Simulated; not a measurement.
# Tm: valence-band photoemission, part 2 of 3

Wanted: projected DOS of Tm, weighted into photoemission and X-ray emission spectra, at several levels of theory.

DFT, PBEsol, plane-wave PAW, default files, scalar-relativistic (the session's first sound run).

So far: The starting structure; Self-consistent run, DOS and bands.

In doubt: a part-filled 4f shell, where there is one, can sit in one of many states, so energies may not be the lowest and differences between runs may mislead; derivatives with an open 4f shell can jump between states, which bears on forces and vibrations.

### Step 2. Self-consistent run, DOS and bands (continued)

Sums over each group's atoms; a table of it gives point samples, which can step over narrow peaks. Table of DOS of the group by E, zero at the Fermi level; 7 of 8 lines; values in states/eV:

| E (eV) | Tm1: Tm 4f | Tm2: Tm 4f | Tm1: Tm 5d | Tm2: Tm 5d | Tm2: Tm 6s | Tm1: Tm 6s | Tm1: Tm 5p |
| --- | --- | --- | --- | --- | --- | --- | --- |
| -25 | 0 | 0 | 0 | 0 | 0 | 0 | 0 |
| -24 | 4.4e-5 | 6.5e-5 | 0.00303 | 0.00261 | 3.6e-4 | 4.9e-4 | 0.304 |
| -23 | 0.00225 | 0.00226 | 0.0767 | 0.0746 | 0.0121 | 0.0114 | 8.90 |
| -22 | 0 | 0 | 0 | 0 | 0 | 0 | 0 |
| -21 | 0 | 0 | 0 | 0 | 0 | 0 | 0 |
| -20 | 0 | 0 | 0 | 0 | 0 | 0 | 0 |
| -19 | 0 | 0 | 0 | 0 | 0 | 0 | 0 |
| -18 | 0 | 0 | 0 | 0 | 0 | 0 | 0 |
| -17 | 0 | 0 | 0 | 0 | 0 | 0 | 0 |
| -16 | 0 | 0 | 0 | 0 | 0 | 0 | 0 |
| -15 | 0 | 0 | 0 | 0 | 0 | 0 | 0 |
| -14 | 0 | 0 | 0 | 0 | 0 | 0 | 0 |
| -13 | 0 | 0 | 0 | 0 | 0 | 0 | 0 |
| -12 | 0 | 0 | 0 | 0 | 0 | 0 | 0 |
| -11 | 0 | 0 | 0 | 0 | 0 | 0 | 0 |
| -10 | 0 | 0 | 0 | 0 | 0 | 0 | 0 |
| -9 | 0 | 0 | 0 | 0 | 0 | 0 | 0 |
| -8 | 0 | 0 | 0 | 0 | 0 | 0 | 0 |
| -7 | 0 | 0 | 0 | 0 | 0 | 0 | 0 |
| -6 | 0 | 0 | 0 | 0 | 0 | 0 | 0 |
| -5 | 0 | 0 | 0.00531 | 0.00529 | 0.120 | 0.120 | 0 |
| -4 | 1.7e-4 | 1.3e-4 | 0.0714 | 0.0713 | 0.229 | 0.231 | 0 |
| -3 | 0.00178 | 0.00172 | 0.222 | 0.224 | 0.289 | 0.289 | 0 |
| -2 | 0.0387 | 0.0384 | 0.787 | 0.783 | 0.358 | 0.354 | 0 |
| -1 | 18.6 | 18.1 | 1.19 | 1.19 | 0.181 | 0.194 | 0 |
| 0 | 13.4 | 14.0 | 1.76 | 1.96 | 0.0808 | 0.0522 | 0 |
| 1 | 0.111 | 0.182 | 2.06 | 2.01 | 0.192 | 0.169 | 0 |
| 2 | 0.0513 | 0.0436 | 2.78 | 2.16 | 0.170 | 0.242 | 0 |

This run's widths, added to any smearing of the DOS itself: Gaussian 0.2 eV, Lorentzian 0.05 eV plus 0.05 an eV of depth. Table of intensity by binding energy, zero at the Fermi level; values in % of the maximum within 13 eV:

| binding energy (eV) | 21.2 eV | 40.8 eV | 250 eV | 1486.7 eV | 5950 eV |
| --- | --- | --- | --- | --- | --- |
| -1 | 0.661 | 0.599 | 0.503 | 0.510 | 0.586 |
| 0 | 40.8 | 37.1 | 36.1 | 36.2 | 36.5 |
| 1 | 71.9 | 79.6 | 80.7 | 80.6 | 80.5 |
| 2 | 26.6 | 6.51 | 2.42 | 2.70 | 4.36 |
| 3 | 7.97 | 1.77 | 0.408 | 0.514 | 1.35 |
| 4 | 2.74 | 0.717 | 0.172 | 0.223 | 0.759 |
| 5 | 0.527 | 0.294 | 0.0943 | 0.116 | 0.409 |
| 6 | 0.158 | 0.212 | 0.0594 | 0.0707 | 0.216 |
| 7 | 0.0946 | 0.203 | 0.0417 | 0.0534 | 0.205 |
| 8 | 0.0647 | 0.210 | 0.0313 | 0.0441 | 0.212 |
| 9 | 0.0474 | 0.227 | 0.0247 | 0.0391 | 0.229 |
| 10 | 0.0364 | 0.252 | 0.0203 | 0.0369 | 0.255 |
| 11 | 0.0288 | 0.287 | 0.0173 | 0.0366 | 0.291 |
| 12 | - | 0.334 | 0.0154 | 0.0381 | 0.339 |
| 13 | - | 0.396 | 0.0142 | 0.0415 | 0.403 |
| 14 | - | 0.482 | 0.0137 | 0.0471 | 0.490 |
| 15 | - | 0.600 | 0.0138 | 0.0557 | 0.610 |
| 16 | - | 0.771 | 0.0148 | 0.0687 | 0.784 |
| 17 | - | 1.03 | 0.0169 | 0.0891 | 1.05 |
| 18 | - | 1.45 | 0.0208 | 0.122 | 1.47 |
| 19 | - | 2.18 | 0.0283 | 0.182 | 2.22 |
| 20 | - | 3.66 | 0.0441 | 0.302 | 3.73 |
| 21 | - | 7.35 | 0.0842 | 0.603 | 7.49 |
| 22 | - | 20.8 | 0.232 | 1.70 | 21.2 |
| 23 | - | 83.7 | 0.922 | 6.83 | 85.3 |
| 24 | - | 53.5 | 0.590 | 4.36 | 54.5 |
| 25 | - | 13.7 | 0.153 | 1.12 | 13.9 |

Maxima picked by a test of local sharpness, so broad peaks and shoulders can be missing; peaks within 0.45 eV of a curve's cut are left out. Valence peaks, by row:

| photon energy (eV) | binding energy (eV) | height (% of the maximum within 13 eV) | main shell | its share (%) |
| --- | --- | --- | --- | --- |
| 21.2 | 1.4 | 68.68 | Tm 5d | 59.73 |
| 21.2 | 1.05 | 75.73 | Tm 5d | 51.32 |
| 21.2 | 0.3 | 100 | Tm 5d | 60.38 |
| 40.8 | 23.3 | 96.95 | Tm 5p | 99.5 |
| 40.8 | 1.4 | 68.26 | Tm 4f | 89.91 |
| 40.8 | 1.05 | 88.47 | Tm 4f | 92.63 |
| 40.8 | 0.35 | 100 | Tm 4f | 90.5 |
| 250 | 1.4 | 67.82 | Tm 4f | 99.94 |
| 250 | 1.05 | 90.53 | Tm 4f | 99.96 |
| 250 | 0.35 | 100 | Tm 4f | 99.95 |
| 1487 | 23.3 | 7.906 | Tm 5p | 99.48 |
| 1487 | 1.4 | 67.86 | Tm 4f | 99.3 |
| 1487 | 1.05 | 90.42 | Tm 4f | 99.51 |
| 1487 | 0.35 | 100 | Tm 4f | 99.37 |
| 5950 | 23.3 | 98.71 | Tm 5p | 99.8 |
| 5950 | 1.4 | 68.29 | Tm 4f | 95.91 |
| 5950 | 1.05 | 90 | Tm 4f | 97.17 |
| 5950 | 0.35 | 100 | Tm 4f | 96.58 |

Sums over each group's atoms; left-over states aren't shared out by site. Site centres, by row:

| group | element | shell | occupied states | centre of occupied part (eV) | centre up to the window's top (eV) |
| --- | --- | --- | --- | --- | --- |
| Tm1 | Tm | 6s | 1.25 | -3.394 | -2.219 |
| Tm1 | Tm | 5p | 11.76 | -23.32 | -23.32 |
| Tm1 | Tm | 5d | 3.376 | -2.502 | -0.05133 |
| Tm1 | Tm | 4f | 25.57 | -0.7787 | -0.6969 |
| Tm2 | Tm | 6s | 1.239 | -3.41 | -2.258 |
| Tm2 | Tm | 5p | 11.76 | -23.32 | -23.32 |
| Tm2 | Tm | 5d | 3.387 | -2.484 | -0.1169 |
| Tm2 | Tm | 4f | 25.37 | -0.7939 | -0.705 |

Window up to 2.5 eV. Shell moments, by row:

| element | shell | occupied states an atom | centre of occupied part (eV) | rms width of occupied part (eV) | centre up to the window's top (eV) | rms width up to the window's top (eV) |
| --- | --- | --- | --- | --- | --- | --- |
| Tm | 6s | 0.6222 | -3.402 | 4.05 | -2.238 | 4.126 |
| Tm | 5p | 5.88 | -23.32 | 0.2402 | -23.32 | 0.2402 |
| Tm | 6p* | 0.07431 | -1.511 | 1.148 | 0.5893 | 1.564 |
| Tm | 5d | 1.691 | -2.493 | 5.202 | -0.08367 | 3.663 |
| Tm | 4f | 12.73 | -0.7862 | 0.5473 | -0.7009 | 0.5977 |

Recipe: projected DOS times atomic cross section and asymmetry factor (unpolarised light, 45° from the beam), occupied states only, Fermi edge at 20 K, a Lorentzian width of 0.05 eV growing by 0.05 eV per eV of binding energy, and a resolution of 0.2 eV. Curves are cut 10 eV under the photon energy, above any shell that the free atom's threshold puts out of reach, or at the lower edge of the window: 11.2 eV at 21.2 eV, 25.4 eV at 40.8 eV, 25.4 eV at 250 eV, 25.4 eV at 1486.7 eV and 25.4 eV at 5950 eV. A star in tables and legends marks shells that hold the states left over by the projection (0.1 % of the filled ones), a stand-in for orbitals that the files don't project on. Matrix elements of the solid and inelastic losses aren't modelled, nor non-dipole terms, which matter above 3 keV.

Share of each shell in the spectrum's area (%), by photon energy:

| shell | 21.2 eV | 40.8 eV | 250 eV | 1486.7 eV | 5950 eV |
| --- | --- | --- | --- | --- | --- |
| Tm 5p | 0.0 | 64.4 | 2.1 | 13.8 | 65.8 |
| Tm 5d | 72.0 | 6.0 | 0.1 | 1.0 | 2.0 |
| Tm 4f | 27.6 | 29.5 | 97.8 | 85.1 | 31.5 |

At the Fermi level the DOS is 43.77 states/eV a cell, and on the broadened curves Tm 4f holds 93 % of the total there.

### Step 3. With spin–orbit coupling

This step: DFT, PBEsol, plane-wave PAW, default files, with spin-orbit coupling.

Spin–orbit coupling splits and shifts levels of heavy atoms, so the bands are solved again with spinors.

File input.yaml:

```yaml
crystal:
  lattice:
    - [3.5129903509, 0.0, 0.0]
    - [-1.7564951754, 3.0423388871, 0.0]
    - [0.0, 0.0, 11.24748319]
  atoms:
    - { symbol: Tm, position: [0.6666666667, 0.3333333333, 0.75], spin: 2.0, spin_axis: [0, 0, 1] }
    - { symbol: Tm, position: [0.0, 0.0, 0.5], spin: 2.0, spin_axis: [0, 0, 1] }
    - { symbol: Tm, position: [0.3333333333, 0.6666666667, 0.25], spin: 2.0, spin_axis: [0, 0, 1] }
    - { symbol: Tm, position: [0.0, 0.0, 0.0], spin: 2.0, spin_axis: [0, 0, 1] }
magnetization:
  noncollinear: true
  spin_orbit: true
kpoints:
  mp_grid: { grid: [12, 12, 4] }
  band_path:
    path:
      - [[0.0, 0.0, 0.0], [0.5, 0.0, 0.0], [0.333333, 0.333333, 0.0], [0.0, 0.0, 0.0], [0.0, 0.0, 0.5], [0.5, 0.0, 0.5], [0.333333, 0.333333, 0.5], [0.0, 0.0, 0.5]]
      - [[0.5, 0.0, 0.5], [0.5, 0.0, 0.0]]
      - [[0.333333, 0.333333, 0.5], [0.333333, 0.333333, 0.0]]
    npoints: 10
scf:
  occupations: { method: fermi_dirac, width: 0.05 }
  n_extra_bands: 24
hamiltonian:
  xc: pbesol
  pseudopotentials: { kind: paw_fr }
output:
  forces: true
  stress: true
  dos:
    projected: true
    de: 0.05
    e_range: [-28, 12]
    nscf_kmesh: { grid: [18, 18, 6] }
    method: { smearing: { sigma: 0.08, scheme: gaussian } }
  fatbands: true
```

Launch:

```console
> dft run input.yaml --threads 4 --pin off --max-ram 8192MiB --backend cpu --events-out ev --progress --plain --runs-dir out
```

Numbers of over 12 decimals in the logs are rounded to 6 here.

Log:

```text
Warning: output.stress: scf.convergence.dr2_threshold = 1e-7 eV (the SCF's general default) is looser than the 4e-10 eV advised for a printed stress (1e-10 eV for each atom of the cell: 4). What an SCF threshold leaves in a stress goes as its square root, and in the free energy as the threshold itself, and one threshold admits the most on a small cell: [figures from the program's tests cut] Set scf.convergence.dr2_threshold to 4e-10 eV or tighter. The threshold is an SCF's pass mark: one that does not reach it within its budget of iterations ends unconverged, or closes short of it on a stop that the run arms, and scf.convergence.dr2_threshold's page says what that costs each kind of run
[...]
Crystal: 4 atoms, lattice volume = 120.210 Å³
Basis set: ecut = 420 eV, 2359 PW (Γ), exchange–correlation on 48×48×160 points (8 copies of the dense FFT grid, shifted against one another)
Bands: 116, of which v1, the nominal top of the filled ones, is band 92 counted from 1 (91 counted from 0)
Symmetry: 12 space group operations + 12 with time reversal
[...]
k-points: 57 of 576 (time reversal used)
Projection manifold: j_resolved (fully-relativistic pseudo-atomic orbitals)
[...]
Starting moments: Σ|m| = 8 μB on 4 of 4 sites
[...]
SCF iter   1: F=—  HF=-51241.953507 eV  |F-HF|=—  |Δ(HF+E_count)|=         —  Δρ=1.69e-1  dr2=2.17e1  dr2_m=4.89e0  ethr=3.10e-3  |M|=8.01e0 ∫|m|=8.05e0 μB  |m|>n=0.0e0 m-floor=0.0e0 τ_xc=4.5e-15 mc-row=0.0e0  β_m=1.00  ⟨swp⟩=6.7  Hψ=35371  notcnv=0  defer=13
[...]
spin=Noncollinear: Kerker preconditioning applied to the charge; magnetization (m_x, m_y, m_z) channels mix plain (no charge-response kernel on spin).
SCF iter   2: F=—  HF=-51249.115507 eV  |F-HF|=—  |Δ(HF+E_count)|=    7.16e0  Δρ=3.83e-1  dr2=1.00e2  dr2_m=4.05e1  ethr=3.10e-3  |M|=5.34e-1 ∫|m|=6.67e-1 μB  |m|>n=0.0e0 m-floor=0.0e0 τ_xc=1.2e-3 mc-row=0.0e0  β_m=0.30  ⟨swp⟩=4.6  Hψ=24667  notcnv=0  defer=190
[...]
SCF iter   6: F=—  HF=-51241.768337 eV  |F-HF|=—  |Δ(HF+E_count)|=   5.03e-1  Δρ=6.00e-2  dr2=1.76e0  dr2_m=6.39e-1  ethr=3.10e-3  |M|=4.45e0 ∫|m|=4.53e0 μB  |m|>n=0.0e0 m-floor=0.0e0 τ_xc=1.1e-3 mc-row=0.0e0  β_m=0.30  ⟨swp⟩=3.0  Hψ=8488  notcnv=0  defer=315
[...]
spin-set hold released at iteration 6 (site moments contracting): the magnetisation degrees of freedom join the quasi-Newton model from the next iteration; the mixer history was flushed
SCF iter   7: F=—  HF=-51242.156579 eV  |F-HF|=—  |Δ(HF+E_count)|=   3.88e-1  Δρ=3.05e-1  dr2=9.60e1  dr2_m=1.52e1  ethr=1.92e-3  |M|=5.16e0 ∫|m|=5.34e0 μB  |m|>n=0.0e0 m-floor=0.0e0 τ_xc=7.4e-4 mc-row=0.0e0  β_m=0.17  ⟨swp⟩=3.2  Hψ=12798  notcnv=0  defer=321  recentre
[...]
SCF iter  72: F=-51241.486609 eV  HF=-51241.486609 eV  |F-HF|=4.46e-9  |Δ(HF+E_count)|=   1.25e-7  Δρ=8.16e-6  dr2=6.86e-9  dr2_m=1.86e-8  ethr=1.09e-10  |M|=3.67e0 ∫|m|=4.17e0 μB  |m|>n=0.0e0 m-floor=0.0e0 τ_xc=2.1e-3 mc-row=0.0e0  ⟨swp⟩=13.7  Hψ=35626  notcnv=0
at 2 of the mixer's solves, the last at iteration 66, it left a direction of its history that read negative out of its fit and stepped the other way along it
SCF 1 converged in 72 iterations: F = -51241.486609 eV  dr2 = 6.86e-9
[...]
NSCF: frozen V_eff on 93 k-points
[...]
SCF converged after 72 iterations
Magnetization: |M| = 3.6688 μB,  M = (-0.0000, +0.0000, +3.6688) μB
Absolute magnetization: 4.5848 μB (∫|m|, with the PAW one-centre terms)
  site 0: m = (-0.0000, +0.0000, +0.9551) μB, |m| = 0.9551 μB  (R = 1.43 Å)
  site 1: m = (+0.0000, -0.0000, +0.9225) μB, |m| = 0.9225 μB  (R = 1.43 Å)
  site 2: m = (-0.0000, +0.0000, +0.9551) μB, |m| = 0.9551 μB  (R = 1.43 Å)
  site 3: m = (-0.0000, -0.0000, +0.9225) μB, |m| = 0.9225 μB  (R = 1.43 Å)
Free energy (F): -51241.486609 eV
[...]
Internal energy: -51241.212846 eV  (E = F + TS)
E sigma→0 (E₀):  -51241.349728 eV
Entropy (-TS):   -0.273763 eV (-68.441 meV/atom)
Fermi energy:    12.458944 eV
[...]
--- Stress (GPa, compression-positive) ---
        0.564486      -0.000000      -0.000000
       -0.000000       0.564486       0.000000
       -0.000000       0.000000       1.465028
  P = ⅓ Tr σ = 0.8647 GPa (8.647 kbar)
--- Band table (eV; the first three rows and the last of 57) ---
  k-point 0: bands = [... 88 lower, 12.4403, 12.4539, 12.4552, 12.4588, 12.5363, 12.5567, 12.5686, 12.5950, ... 20 higher]
  k-point 1: bands = [... 88 lower, 12.4424, 12.4515, 12.4555, 12.4574, 12.5391, 12.5534, 12.5724, 12.5910, ... 20 higher]
  k-point 2: bands = [... 88 lower, 12.4475, 12.4475, 12.4553, 12.4553, 12.5460, 12.5460, 12.5816, 12.5816, ... 20 higher]
  k-point 56: bands = [... 88 lower, 12.3571, 12.3913, 12.4207, 12.4444, 12.4468, 12.4649, 12.4796, 12.4867, ... 20 higher]
```

Elapsed: 11 min, on 4 threads of Arm Neoverse V2, shared host; peak memory 2.4 GiB; 43 min of CPU time.

Numbers from this step:

```yaml
free_energy: -51241.4866 eV
energy_at_zero_smearing: -51241.3497 eV
smearing_term_ts: 0.2738 eV
fermi_energy: 12.46 eV
magnetization: 3.669 μB
absolute_magnetization: 4.585 μB
symmetry_operations: 12
pressure: 0.8647 GPa
share_of_occupied_states_in_no_projected_shell: 8.00e-4 of the occupied states in the window
dos_at_the_fermi_level: 35.65 states/eV/cell
```

Electronic bands along the path, in eV, zero at the Fermi level; # counts the bands kept:

| point | #57 | #58 | #59 | #60 | #61 | #62 | #63 | #64 |
| --- | --- | --- | --- | --- | --- | --- | --- | --- |
| Γ | -0.02 | -0.01 | 0.00 | 0.00 | 0.08 | 0.10 | 0.11 | 0.14 |
| halfway | -0.09 | -0.05 | -0.05 | -0.04 | 0.07 | 0.08 | 0.11 | 0.11 |
| M | -0.16 | -0.13 | -0.03 | -0.02 | 0.00 | 0.03 | 0.04 | 0.04 |
| halfway | -0.07 | -0.07 | -0.02 | -0.01 | 0.00 | 0.01 | 0.01 | 0.05 |
| K | -0.09 | -0.08 | -0.04 | -0.01 | -0.01 | 0.01 | 0.03 | 0.06 |
| halfway | -0.11 | -0.06 | -0.06 | -0.04 | 0.05 | 0.06 | 0.09 | 0.13 |
| Γ | -0.02 | -0.01 | 0.00 | 0.00 | 0.08 | 0.10 | 0.11 | 0.14 |
| halfway | -0.02 | -0.01 | 0.00 | 0.00 | 0.08 | 0.09 | 0.11 | 0.13 |
| A | -0.01 | -0.01 | 0.00 | 0.00 | 0.09 | 0.09 | 0.12 | 0.12 |
| halfway | -0.07 | -0.07 | -0.05 | -0.05 | 0.07 | 0.07 | 0.10 | 0.10 |
| L | -0.09 | -0.09 | -0.03 | -0.03 | -0.03 | -0.03 | 0.01 | 0.01 |
| halfway | -0.03 | -0.03 | -0.01 | 0.00 | 0.01 | 0.05 | 0.05 | 0.06 |
| H | -0.10 | -0.07 | -0.04 | -0.01 | -0.01 | 0.01 | 0.02 | 0.03 |
| halfway | -0.09 | -0.07 | -0.06 | -0.06 | 0.04 | 0.08 | 0.09 | 0.10 |
| A | -0.01 | -0.01 | 0.00 | 0.00 | 0.09 | 0.09 | 0.12 | 0.12 |
| jump to L | -0.09 | -0.09 | -0.03 | -0.03 | -0.03 | -0.03 | 0.01 | 0.01 |
| halfway | -0.14 | -0.11 | -0.03 | -0.02 | -0.01 | 0.01 | 0.04 | 0.04 |
| M | -0.16 | -0.13 | -0.03 | -0.02 | 0.00 | 0.03 | 0.04 | 0.04 |
| jump to H | -0.10 | -0.07 | -0.04 | -0.01 | -0.01 | 0.01 | 0.02 | 0.03 |
| halfway | -0.10 | -0.07 | -0.04 | -0.01 | 0.01 | 0.01 | 0.03 | 0.05 |
| K | -0.09 | -0.08 | -0.04 | -0.01 | -0.01 | 0.01 | 0.03 | 0.06 |

Of the projections kept (Tm s, Tm d, Tm f, not projected), the largest for each band there; the rest of the weight can lie on other orbitals:

| point | #57 | #58 | #59 | #60 | #61 | #62 | #63 | #64 |
| --- | --- | --- | --- | --- | --- | --- | --- | --- |
| Γ | Tm f 0.99 | Tm f 1.00 | Tm f 1.00 | Tm f 1.00 | Tm f 1.00 | Tm f 0.99 | Tm f 1.00 | Tm f 1.00 |
| M | Tm d 0.89 | Tm f 0.97 | Tm f 0.94 | Tm f 0.96 | Tm f 0.98 | Tm f 0.82 | Tm f 0.70 | Tm f 0.97 |
| K | Tm f 0.54 | Tm f 0.60 | Tm f 0.93 | Tm d 0.51 | Tm f 0.91 | Tm f 0.97 | Tm f 0.50 | Tm f 0.54 |
| Γ | Tm f 0.99 | Tm f 1.00 | Tm f 1.00 | Tm f 1.00 | Tm f 1.00 | Tm f 0.99 | Tm f 1.00 | Tm f 1.00 |
| A | Tm f 1.00 | Tm f 1.00 | Tm f 1.00 | Tm f 1.00 | Tm f 1.00 | Tm f 1.00 | Tm f 1.00 | Tm f 1.00 |
| L | Tm d 0.68 | Tm d 0.68 | Tm f 0.86 | Tm f 0.86 | Tm f 0.79 | Tm f 0.79 | Tm f 0.87 | Tm f 0.87 |

Simulated valence spectra by photon energy, shown to 13 eV, since a deeper line would dwarf them at some energies; the 100 % can be that line's tail at the edge; this run's widths, added to any smearing of the DOS itself: Gaussian 0.2 eV, Lorentzian 0.2 eV plus 0.05 an eV of depth. The intensity by binding energy, zero at the Fermi level; values in % of the maximum within 13 eV:

| binding energy (eV) | 21.2 eV | 150 eV | 900 eV | 1486.7 eV | 8047.8 eV |
| --- | --- | --- | --- | --- | --- |
| -1.0 | 2.82 | 2.63 | 2.64 | 2.65 | 3.02 |
| -0.5 | 7.07 | 6.50 | 6.52 | 6.54 | 6.98 |
| 0.0 | 65.7 | 57.8 | 58.0 | 58.2 | 59.5 |
| 0.5 | 94.9 | 97.7 | 97.9 | 98.0 | 98.6 |
| 1.0 | 78.7 | 59.8 | 60.0 | 60.3 | 63.7 |
| 1.5 | 78.0 | 82.2 | 82.3 | 82.4 | 84.1 |
| 2.0 | 67.9 | 89.7 | 89.7 | 89.7 | 90.0 |
| 2.5 | 24.9 | 12.5 | 12.6 | 12.8 | 16.6 |
| 3.0 | 13.9 | 4.03 | 4.13 | 4.26 | 7.71 |
| 3.5 | 8.43 | 2.08 | 2.15 | 2.25 | 5.18 |
| 4.0 | 5.01 | 1.30 | 1.34 | 1.42 | 3.87 |
| 4.5 | 2.73 | 0.892 | 0.924 | 0.978 | 2.97 |
| 5.0 | 1.36 | 0.654 | 0.674 | 0.711 | 2.19 |
| 5.5 | 0.768 | 0.499 | 0.512 | 0.536 | 1.45 |
| 6.0 | 0.541 | 0.395 | 0.406 | 0.426 | 1.17 |
| 6.5 | 0.417 | 0.322 | 0.332 | 0.352 | 1.08 |
| 7.0 | 0.335 | 0.268 | 0.278 | 0.298 | 1.04 |
| 7.5 | 0.277 | 0.227 | 0.237 | 0.258 | 1.03 |
| 8.0 | 0.233 | 0.195 | 0.206 | 0.228 | 1.05 |
| 8.5 | 0.199 | 0.169 | 0.181 | 0.204 | 1.07 |
| 9.0 | 0.172 | 0.149 | 0.162 | 0.186 | 1.11 |
| 9.5 | 0.151 | 0.133 | 0.146 | 0.172 | 1.17 |
| 10.0 | 0.133 | 0.119 | 0.134 | 0.162 | 1.23 |
| 10.5 | 0.118 | 0.108 | 0.123 | 0.154 | 1.31 |
| 11.0 | 0.106 | 0.0983 | 0.115 | 0.148 | 1.40 |
| 11.5 | - | 0.0904 | 0.109 | 0.145 | 1.51 |
| 12.0 | - | 0.0838 | 0.104 | 0.143 | 1.64 |
| 12.5 | - | 0.0784 | 0.101 | 0.144 | 1.79 |

Maxima picked by a test of local sharpness, so broad peaks and shoulders can be missing; peaks within 0.45 eV of a curve's cut are left out. Valence peaks, by row:

| photon energy (eV) | binding energy (eV) | height (% of the maximum within 13 eV) | main shell | its share (%) |
| --- | --- | --- | --- | --- |
| 21.2 | 1.65 | 79.54 | Tm 5d | 61.49 |
| 21.2 | 0.25 | 100 | Tm 5d | 69.37 |
| 150 | 1.9 | 100 | Tm 4f | 99.94 |
| 150 | 0.55 | 98.2 | Tm 4f | 99.93 |
| 900 | 21.9 | 5.146 | Tm 5p | 98.93 |
| 900 | 1.9 | 100 | Tm 4f | 99.6 |
| 900 | 0.55 | 98.34 | Tm 4f | 99.45 |
| 1487 | 21.9 | 11.81 | Tm 5p | 99.31 |
| 1487 | 1.9 | 100 | Tm 4f | 99.2 |
| 1487 | 0.55 | 98.47 | Tm 4f | 98.91 |
| 8048 | 21.9 | 267 | Tm 5p | 99.82 |
| 8048 | 1.9 | 100 | Tm 4f | 92.26 |
| 8048 | 0.55 | 99.03 | Tm 4f | 91.48 |

Spectra as before, but with a recipe of its own (widths, and in some runs the light), which changes peak heights and what is resolved: Gaussian 0.2 eV, Lorentzian 0.2 eV plus 0.05 times the binding energy, linear light, analyser at 54.7°, Fermi edge at 300 K; some photon energies differ too.

Side by side:

| quantity | this run | base run | difference |
| --- | --- | --- | --- |
| DOS at the Fermi level (states/eV/cell) | 35.653 | 43.774 | -8.12 |

(Continued in part 3 of 3.)

[Logs are printed without paths, hosts, clocks, repeated set-up lines and the standing remarks that a program may print on its own settings, such as how far it seeks lower states.]

[Hosts, paths, dates, database ids (printed as entryN), source tags and the programs' standing remarks are cut or masked in the printed files.]

[Maps of the electrostatic potential energy from the program leave out the sawtooth potential of an applied field or a dipole correction, so their vacuum need not be flat; work functions include it.]

[Peak lists hold at most the 14 tallest peaks of each spectrum; further lines can be left out.]
